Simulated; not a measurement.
# The gap of CdIn2S4 (Cadmoindite): a ladder of methods and an error budget, part 2 of 2

The study climbs from cheap functionals to G0W0 on CdIn2S4 (Cadmoindite) and then asks what each convergence step is worth.

Density functionals, hybrids, G0W0, plane waves, PAW. Known limits of the many-body steps: not at the basis limit; no spin-orbit coupling; coarse k mesh.

So far. Step 11 (G0W0@HSE06, 2×2×2 mesh, 1059 empty bands, screening to …): Against the run with 2×2×2 mesh, 1059 empty bands, screening to 130 eV on LDA, the gap moves by +0.70 eV, while the start moved by +1.37 eV. Step 12 (G0W0@LDA, 2×2×2 mesh, 1059 empty bands, screening to …): Against the run with 2×2×2 mesh, 1059 empty bands, screening to 130 eV, the gap moves by +0.04 eV.

In doubt: masses and optical values from hybrid runs of this build are listed as unsure (steps 11, 14), which bears on the screening that GW takes from such a start; the program warns that the response may not be converged on this k-mesh (step 7), which bears on dielectric and field responses.

## 13. G0W0@LDA, 2×2×2 mesh, 1569 empty bands, screening to 169 eV, hard PAW files

Other atomic data (hard PAW) test the pseudisation: the cutoff goes from 420 to 710 eV and the valence electrons from 140 to 172, which opens shells that were frozen. Bands and screening cutoff change too, so the step is no clean test of the files.

Input file input.yaml:

```yaml
crystal:
  lattice:
    - [0.0, 5.3985, 5.3985]
    - [5.3985, 0.0, 5.3985]
    - [5.3985, 5.3985, 0.0]
  atoms:
    - { symbol: Cd, position: [0.0, 0.0, 0.0] }
    - { symbol: Cd, position: [0.25, 0.25, 0.25] }
    - { symbol: In, position: [0.625, 0.625, 0.625] }
    - { symbol: In, position: [0.125, 0.625, 0.625] }
    - { symbol: In, position: [0.625, 0.625, 0.125] }
    - { symbol: In, position: [0.625, 0.125, 0.625] }
    - { symbol: S, position: [0.386, 0.386, 0.386] }
    - { symbol: S, position: [0.408, 0.864, 0.864] }
    - { symbol: S, position: [0.386, 0.386, 0.842] }
    - { symbol: S, position: [0.864, 0.408, 0.864] }
    - { symbol: S, position: [0.842, 0.386, 0.386] }
    - { symbol: S, position: [0.864, 0.864, 0.864] }
    - { symbol: S, position: [0.386, 0.842, 0.386] }
    - { symbol: S, position: [0.864, 0.864, 0.408] }
kpoints:
  mp_grid: { grid: [2, 2, 2] }
hamiltonian:
  xc: lda
  pseudopotentials: { kind: paw, source: dft }
scf:
  occupations: { method: fixed }
gw:
  n_empty_bands: 1569
  ecut_chi: 169.0
  qp_bands: [v4, c4]
  qp_kpoints: band_edges
  screening: { model: contour_deformation }
```

Run with:

```
dft run input.yaml --threads 3 --pin off --max-ram 92160MiB --backend cuda --events-out ev --progress --plain --runs-dir out --devices 1 --max-vram 13GiB
```

The job ended after 32 s (1 × NVIDIA H100 80GB HBM3 (shared by 6 runs) with 3 threads of AMD EPYC 7R13 (Zen 3), shared host; peak memory 4.1 GiB; 41 s of CPU time).

This step gave:

```
bands summed                                 : 1655
RPA ε∞ on this mesh (eigenvalues)            : 12.36, 12.36, 12.36
plane waves in the screening matrix          : 1471
G0W0 gap on the mesh                         : 2.127 eV
k of the valence top                         : 0, 0, -0.5
k of the conduction bottom                   : 0, 0, 0
starting gap on the mesh                     : 1.175 eV
least direct G0W0 gap on the computed points : 2.182 eV
```

Against the run with 2×2×2 mesh, 1059 empty bands, screening to 130 eV, the gap moves by −0.0001 eV.

## 14. G0W0@PBE0, 2×2×2 mesh, 1059 empty bands, screening to 130 eV

This step: G0W0 on PBE0, plane waves, PAW.

Changes to input.yaml since step 13:

```diff
@@ -23,4 +23,3 @@
 hamiltonian:
-  xc: lda
-  pseudopotentials: { kind: paw, source: dft }
+  xc: pbe0
 scf:
@@ -28,4 +27,4 @@
 gw:
-  n_empty_bands: 1569
-  ecut_chi: 169.0
+  n_empty_bands: 1059
+  ecut_chi: 130.0
   qp_bands: [v4, c4]
```

Elapsed: 91 s, on 1 × NVIDIA H100 80GB HBM3 (shared by 6 runs) with 3 threads; peak memory 2.4 GiB.

This step gave:

```yaml
bands_summed: 1129
rpa_eps_infinity_on_this_mesh_eigenvalues: 5.640, 5.640, 5.640
plane_waves_in_the_screening_matrix: 1067
g0w0_gap_on_the_mesh: 3.023 eV
k_of_the_valence_top: 0, 0, -0.5
k_of_the_conduction_bottom: 0, 0, 0
starting_gap_on_the_mesh: 3.237 eV
least_direct_g0w0_gap_on_the_computed_points: 3.089 eV
```

Against the run with 2×2×2 mesh, 1059 empty bands, screening to 130 eV on HSE06, the gap moves by +0.20 eV, while the start moved by +0.69 eV.

## 15. The ladder

Times are wall times on 1 × NVIDIA H100 80GB HBM3 (shared by 6 runs) with 3 threads of AMD EPYC 7R13 (Zen 3), shared host, good to a factor of about two. G0W0 rows are gaps on the mesh, lowered by the amount that the mesh misses the start's edges, a rough step that assumes the same correction there.

```tsv
level	gap (eV)	least direct gap (eV)	time
LDA	1.14	1.24	11 s
LDA+SOC	1.14	1.23	9.1 s
r2SCAN	2.01	2.12	11 s
HSE06	2.48	2.60	35 s
PBE0	3.17	3.29	32 s
G0W0@LDA (174 empty bands)	2.11	-	11 s
G0W0@LDA (492 empty bands)	2.07	-	13 s
G0W0@LDA (1059 empty bands)	2.09	-	35 s
G0W0@HSE06 (1059 empty bands)	2.76	-	87 s
G0W0@LDA (1059 empty bands, plasmon pole)	2.14	-	22 s
G0W0@LDA (1569 empty bands, hard PAW)	2.09	-	32 s
G0W0@PBE0 (1059 empty bands)	2.95	-	91 s
```

## 16. Adding up the best estimate

```tsv
term	eV	running total (eV)
G0W0 on the mesh, top rung	2.127	2.127
to the limit (rungs level)	+0.000	2.127
band edges off the mesh	−0.034	2.093
spin-orbit change, from LDA	+0.002	2.095
```

Changes that are not added in, each against a run with equal bands and cutoff:

```tsv
change	eV
start HSE06	+0.70
plasmon pole in place of full frequency	+0.04
start PBE0	+0.90
```

## 17. Summary of results

```
LDA gap                                        : 1.14 eV, indirect
HSE06                                          : 2.48 eV
PBE0                                           : 3.17 eV
G0W0, top rung on the mesh                     : 2.13 eV
best estimate, G0W0@LDA with spin-orbit change : 2.10 eV
GW settings of the top rung                    : 2×2×2 mesh, 1059 empty bands, screening to 130 eV
known limits                                   : one-shot GW, static lattice; one k mesh, untested; coarse k mesh
```

What this shows: The best estimate for G0W0@LDA is 2.10 eV, indirect by LDA+SOC, against 1.14 eV at the start (both with spin-orbit coupling). The rungs lie within 0.03 eV of each other (2.142, 2.108 and 2.127 eV), no line can be drawn, and the top one is taken as the limit, which leaves about that much open. The term for edges off the mesh assumes that the correction there equals that on the mesh, which is rough. On hard PAW files with 1655 bands the gap on the mesh is 2.13 eV, against a limit of 2.13 eV on default PAW files; that run is itself short of its own limit, so the pair doesn't isolate the files. Of the changes left open the largest, +0.90 eV, comes from starting at PBE0. Among the functionals r2SCAN comes nearest: −0.08 eV from the estimate. That ranking leans on the start chosen for G0W0. The RPA ε∞ on the GW mesh averages 12.4 against 7.5 from perturbation theory, which takes a denser mesh of its own: the GW mesh overstates the screening, which tends to leave the correction low. All runs took 7.7 min, 63 % of it in G0W0. Against experiment, by the best estimate: the direct gap of 2.18 eV lies −0.17 eV from the measured 2.35 eV (direct, 300 K, 2007); the gap of 2.10 eV lies −0.20 eV from the measured 2.3 eV (optical, 2024). An exciton line or allowed optical edge lies below the quasiparticle gap by the binding energy; a forbidden edge can push the onset above it. The calculation has static nuclei and no excitons; a measured gap holds zero-point and thermal motion, which mostly lowers it. The 2×2×2 mesh is coarse for this cell (its supercell is 15 Å along the shortest edge). The RPA ε∞ on it, from the LDA start, is 12.37; such meshes misread the long-range screening, most where the gap is narrow.

[Paths, hosts, dates, memory and timing lines, banners, echoed tables and standing remarks are left out of the program output.]

[Logs are printed without paths, hosts, clocks, repeated set-up lines and the standing remarks that a program may print on its own settings, such as how far it seeks lower states.]

[Runs of the session that timed out or met a known fault of the program may be left out.]

[Cells called generated may have been cut or substituted from an entry of the Crystallography Open Database or the Materials Project.]

[Hosts, paths, dates, database ids (printed as entryN), source tags and the programs' standing remarks are cut or masked in the printed files.]
